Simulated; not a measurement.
**What other settings do to the phonons of Be3N2 (P-3m1)**

Aim: a phonon run on Be3N2 (P-3m1) at the usual settings, then tests of other inputs against it.

Calculated with an electronic-structure code; DFT PBEsol, scalar-relativistic, plane waves, PAW.

This is a report of a sequence of runs, with most program output left out.

**1. The structure**

Symmetry: P-3m1, No. 164, trigonal system. The conventional cell has a = 2.805 Å, b = 2.805 Å, c = 4.633 Å, α = 90.00°, β = 90.00°, γ = 120.00°. Nearest to Be lie 6 N at 2.00 Å. Nearest to Be lie 4 N at 1.68 to 1.84 Å. N has 7 Be at 1.68 to 2.00 Å nearest. Farther neighbours and most contacts between anions are not listed.

**2. Linear response at the zone centre**

The cell comes from relaxations at this level that are not shown. The zone centre comes first: it holds the modes that light can see, as far as symmetry allows. The response to a homogeneous field gives the Born charges and the dielectric tensor, and its change with displacement the Raman tensors.

File input.yaml:

```yaml
crystal:
  lattice:
    - [2.8050806161, 0.0, 0.0]
    - [-1.4025403081, 2.4292710732, 0.0]
    - [0.0, 0.0, 4.6328422625]
  atoms:
    - { symbol: Be, position: [0.0, 0.0, 0.0] }
    - { symbol: Be, position: [0.6666666667, 0.3333333333, 0.6490792928] }
    - { symbol: Be, position: [0.3333333333, 0.6666666667, 0.3509207072] }
    - { symbol: "N", position: [0.3333333333, 0.6666666667, 0.7476525402] }
    - { symbol: "N", position: [0.6666666667, 0.3333333333, 0.2523474598] }
kpoints:
  mp_grid: { grid: [12, 12, 8] }
hamiltonian:
  xc: pbesol
scf:
  occupations: { method: fixed }
output:
  eigenvalues: true
phonons:
  method: dfpt
  dielectric: true
  rigid_motions: translations
  raman: true
```

Launch:

```sh
> dft run input.yaml --threads 4 --pin off --max-ram 7168MiB --backend cpu --events-out ev --progress --plain --runs-dir out
```

Wall time 3 min (4 threads of Arm Neoverse V1, shared host); peak memory 1.9 GiB.

This step gave:

```
gap on the k-mesh                                       : 4.224 eV
volume per atom                                         : 6.314 Å³
sum-rule residual before enforcement                    : 4.21e-4 eV/Å²
miss of the charge sum rule                             : 9.88e-6 e
point group                                             : -3m
highest optical mode at the zone centre (no LO-TO term) : 817.6 cm⁻¹
lowest optical zone-centre mode                         : -90.3 cm⁻¹
mean high-frequency dielectric constant                 : 5.213
largest Born charge (third of the trace)                : -2.797 e
top of the zone-centre spectrum with the field          : 1090 cm⁻¹
```

Without the LO-TO term. Patterns of degenerate modes are one choice out of their space. The modes at Γ (shares of kinetic energy by element, %) (negative means imaginary):

```tsv
mode	frequency (cm⁻¹)	symmetry	Be %	N %
1	-90.3	Eu	86	14
2	-90.3	Eu	86	14
3	0.0	acoustic	49	51
4	0.0	acoustic	49	51
5	0.0	acoustic	49	51
6	267.0	A2u	54	46
7	413.9	Eg	26	74
8	413.9	Eg	26	74
9	586.4	A1g	58	42
10	773.6	A1g	42	58
11	799.8	A2u	97	3
12	809.1	Eu	65	35
13	809.1	Eu	65	35
14	817.6	Eg	74	26
15	817.6	Eg	74	26
```

Displacements in mode 2 (-90.3 cm⁻¹), the largest set to 1:
```
Be1  1.00 -0.09  0.00
Be2 -0.13  0.01  0.00
Be3 -0.13  0.01  0.00
N4  -0.24  0.02  0.00
N5  -0.24  0.02  0.00
```

Displacements in mode 15 (817.6 cm⁻¹), the largest set to 1:
```
Be1  0.00  0.00  0.00
Be2 -1.00 -0.15  0.00
Be3  1.00  0.15  0.00
N4   0.47  0.07  0.00
N5  -0.47 -0.07  0.00
```

Before it was imposed, the acoustic sum rule was missed by 4.2e-4 eV/Å² and the charge sum rule by 9.9e-6 e. Small misses are needed for a sound result but don't prove that mesh and cutoff are converged. The lowest optical mode is imaginary, 90.3i cm⁻¹, so the energy falls along it.

**3. The dispersion**

Stability and thermal properties need the whole zone. Linear response on a 4×4×4 q mesh gives force constants as far as a supercell of that size would, and the tensors from the zone-centre run are typed in so that the long-range dipole term is interpolated apart.

input.yaml, the sections that differ from step 2:

```yaml
phonons:
  method: dfpt
  qmesh: [4, 4, 4]
  temperatures: { t_max: 1000, t_step: 50 }
  qpath:
    path:
      - [[0.0, 0.0, 0.0], [0.5, 0.0, 0.0], [0.33333333, 0.33333333, 0.0], [0.0, 0.0, 0.0], [0.0, 0.0, 0.5], [0.5, 0.0, 0.5], [0.33333333, 0.33333333, 0.5], [0.0, 0.0, 0.5]]
      - [[0.5, 0.0, 0.5], [0.5, 0.0, 0.0]]
      - [[0.33333333, 0.33333333, 0.5], [0.33333333, 0.33333333, 0.0]]
    npoints: 10
  non_analytic_term:
    high_frequency_dielectric_tensor: [[5.0152, 0.0, 0.0], [0.0, 5.0152, 0.0], [0.0, 0.0, 5.6089]]
    born_effective_charges:
      - { species: Be, tensor: [[2.2979, 0.0, 0.0], [0.0, 2.2979, 0.0], [0.0, 0.0, 2.5048]] }
      - { species: Be, tensor: [[1.5949, 0.0, 0.0], [0.0, 1.5949, 0.0], [0.0, 0.0, 1.6507]] }
      - { species: Be, tensor: [[1.5949, 0.0, 0.0], [0.0, 1.5949, 0.0], [0.0, 0.0, 1.6507]] }
      - { species: "N", tensor: [[-2.7439, 0.0, 0.0], [0.0, -2.7439, 0.0], [0.0, 0.0, -2.9031]] }
      - { species: "N", tensor: [[-2.7439, 0.0, 0.0], [0.0, -2.7439, 0.0], [0.0, 0.0, -2.9031]] }
    source: "zone-centre run at this cell"
# crystal, kpoints, hamiltonian, scf, output: as in step 2
```

Run time: 7.4 min. Hardware: 4 threads; peak memory 1.4 GiB; 29 min of CPU time.

Numbers from this step:

```
sum-rule residual before enforcement                    : 3.35e-4 eV/Å²
lowest frequency on the path                            : -213.9 cm⁻¹
highest frequency on the path or at a solved wavevector : 1090 cm⁻¹
lowest mode on the q mesh (acoustic modes at Γ apart)   : -213.9 cm⁻¹
```

Frequencies (cm⁻¹) solved at each irreducible wavevector; negative means imaginary. Frequencies by wavevector, by row:

```tsv
q in reciprocal lattice units	star	mode 1	mode 2	mode 3	mode 4	mode 13	mode 14	mode 15
0 0 0	1	-90.3	-90.3	0	0	809.1	817.6	817.6
0 0 0.25	2	-76.7	-76.7	103.6	103.6	817.6	818.5	887.4
0 0 -0.5	1	-68.6	-68.6	153.7	153.7	817.5	837.1	882.9
0 0.25 0	6	-72.2	114.4	238.3	304.1	817.5	914.5	1052
0 0.25 0.25	6	-156.3	-62.1	259.1	303.1	816.2	914.8	1059
0 0.25 -0.5	6	-206.8	-43	300	366.9	813.3	954.5	1021
0 0.25 -0.25	6	-182.9	182.7	273.2	323.6	814.7	962.3	1007
0 -0.5 0	3	79.3	142.7	308.1	318.3	817.5	929.6	943.6
0 -0.5 0.25	6	-161.8	96	291.7	381.8	813.6	894.3	1003
0 -0.5 -0.5	3	-213.9	-39.5	270.9	436.3	808.9	884.5	1036
0.25 0.25 0	6	-144.8	63.1	249.8	436.9	845.8	870.3	957.8
0.25 0.25 0.25	12	-89.7	146.9	207.6	411.6	838.9	906	961.5
0.25 0.25 -0.5	6	70.2	140.9	220.7	408.6	833.3	949.1	951
```

Symmetry leaves 13 wavevectors to solve. The lowest mode among them, the acoustic zeros apart, lies at q = (0, -0.5, -0.5) and is imaginary, 213.9i cm⁻¹, so the energy falls along it.

**4. Test: a supercell key**

The change under test: a supercell key. Against the base run the input also has no typed dielectric and Born tensors, no q mesh and a cap on SCF iterations.

input.yaml, the sections that differ from step 3:

```yaml
scf:
  occupations: { method: fixed }
  max_iter: 80
phonons:
  method: dfpt
  supercell: [2, 2, 2]
# crystal, kpoints, hamiltonian, output: as in step 3
```

It took 0.02 s on 4 threads; peak memory 0.031 GiB.

The program refused the input before any cycle.

The program's message: “Error: invalid value for `phonons.supercell`: set with method: dfpt — a finite-displacement knob: the key is read under method: fd alone, which displaces atoms in that supercell; dfpt displaces nothin …”

The fault put into the input: a supercell asked of linear response.

**5. Test: cold smearing 0.2 eV**

The change under test: cold smearing 0.2 eV. Smearing changes how the states near the Fermi level or the gap screen a displacement. Against the base run the input also has a 2×2×2 q mesh and no typed dielectric and Born tensors.

input.yaml, the sections that differ from step 4:

```yaml
scf:
  occupations: { method: cold, width: 0.2 }
phonons:
  method: dfpt
  qmesh: [2, 2, 2]
  temperatures: { t_max: 1000, t_step: 50 }
  qpath:
    path:
      - [[0.0, 0.0, 0.0], [0.5, 0.0, 0.0], [0.33333333, 0.33333333, 0.0], [0.0, 0.0, 0.0], [0.0, 0.0, 0.5], [0.5, 0.0, 0.5], [0.33333333, 0.33333333, 0.5], [0.0, 0.0, 0.5]]
      - [[0.5, 0.0, 0.5], [0.5, 0.0, 0.0]]
      - [[0.33333333, 0.33333333, 0.5], [0.33333333, 0.33333333, 0.0]]
    npoints: 10
# crystal, kpoints, hamiltonian, output: as in step 4
```

Elapsed: 78 s, on 4 threads; peak memory 0.83 GiB; 5 min of CPU time.

This step gave:

| Property | Result |
| --- | --- |
| miss of the charge sum rule | 1.09e-5 e |
| lowest frequency on the path | -214.8 cm⁻¹ |

Frequencies (cm⁻¹) solved at each irreducible wavevector; negative means imaginary. Frequencies by wavevector, by row:

```tsv
q in reciprocal lattice units	star	mode 1	mode 2	mode 3	mode 4	mode 13	mode 14	mode 15
0 0 0	1	-90.3	-90.3	0	0	809.1	817.6	817.6
0 0 -0.5	1	-68.6	-68.6	153.7	153.7	817.5	837.1	882.9
0 -0.5 0	3	79.3	142.7	308.1	318.3	817.5	929.6	943.6
0 -0.5 -0.5	3	-213.9	-39.5	270.9	436.3	808.9	884.5	1036
```

Without the LO-TO term. Patterns of degenerate modes are one choice out of their space. The modes at Γ (shares of kinetic energy by element, %) (negative means imaginary):

(Unchanged from step 2.)

With cold smearing 0.2 eV the modes at Γ move by less than 0.1 cm⁻¹. The gap is many times the width, so the smearing changes the occupations by next to nothing.

**6. Test: response accuracy low**

The change under test: response accuracy low. The key sets when the response loops end. Against the base run the input also has a 2×2×2 q mesh and its own field response in place of the typed tensors.

Edit input.yaml of step 5 so:

```diff
@@ -16,3 +16,3 @@
 scf:
-  occupations: { method: cold, width: 0.2 }
+  occupations: { method: fixed }
 output:
@@ -21,2 +21,4 @@
   method: dfpt
+  dielectric: true
+  rigid_motions: translations
   qmesh: [2, 2, 2]
@@ -29 +31,2 @@
     npoints: 10
+  response_accuracy: low
```

Run time: 75 s. Hardware: 4 threads; peak memory 0.84 GiB.

Numbers from this step:

| Property | Result |
| --- | --- |
| sum-rule residual before enforcement | 3.95e-4 eV/Å² |
| miss of the charge sum rule | 9.88e-6 e |

Frequencies (cm⁻¹) solved at each irreducible wavevector; negative means imaginary. Frequencies by wavevector, by row:

(Unchanged from step 5.)

Without the LO-TO term. Patterns of degenerate modes are one choice out of their space. The modes at Γ (shares of kinetic energy by element, %) (negative means imaginary):

(Unchanged from step 2.)

With response accuracy low the modes at Γ move by less than 0.1 cm⁻¹.

**7. Results**

```
highest optical mode at the zone centre (no LO-TO term), base                  : 818 cm⁻¹
lowest optical zone-centre mode, base                                          : -90.3 cm⁻¹
highest optical mode at the zone centre (no LO-TO term), cold smearing 0.2 eV  : 818 cm⁻¹
lowest optical zone-centre mode, cold smearing 0.2 eV                          : -90.3 cm⁻¹
highest optical mode at the zone centre (no LO-TO term), response accuracy low : 818 cm⁻¹
lowest optical zone-centre mode, response accuracy low                         : -90.3 cm⁻¹
```

**Reading.** With a supercell key the run was refused at the start: a supercell asked of linear response. With cold smearing 0.2 eV the modes at Γ move by less than 0.1 cm⁻¹. The gap is many times the width, so the smearing changes the occupations by next to nothing. With response accuracy low the modes at Γ move by less than 0.1 cm⁻¹. The base run itself has imaginary modes: it ran to its end, but the structure is not a minimum. The program warns that the interpolation holds no quadrupole term, so branches close to Γ can be off in this crystal. These are harmonic frequencies at zero temperature: anharmonic shifts, linewidths and thermal expansion are left out.

[Logs are printed without paths, hosts, clocks, repeated set-up lines and the standing remarks that a program may print on its own settings, such as how far it seeks lower states.]

[Hosts, paths, dates, database ids (printed as entryN), source tags and the programs' standing remarks are cut or masked in the printed files.]
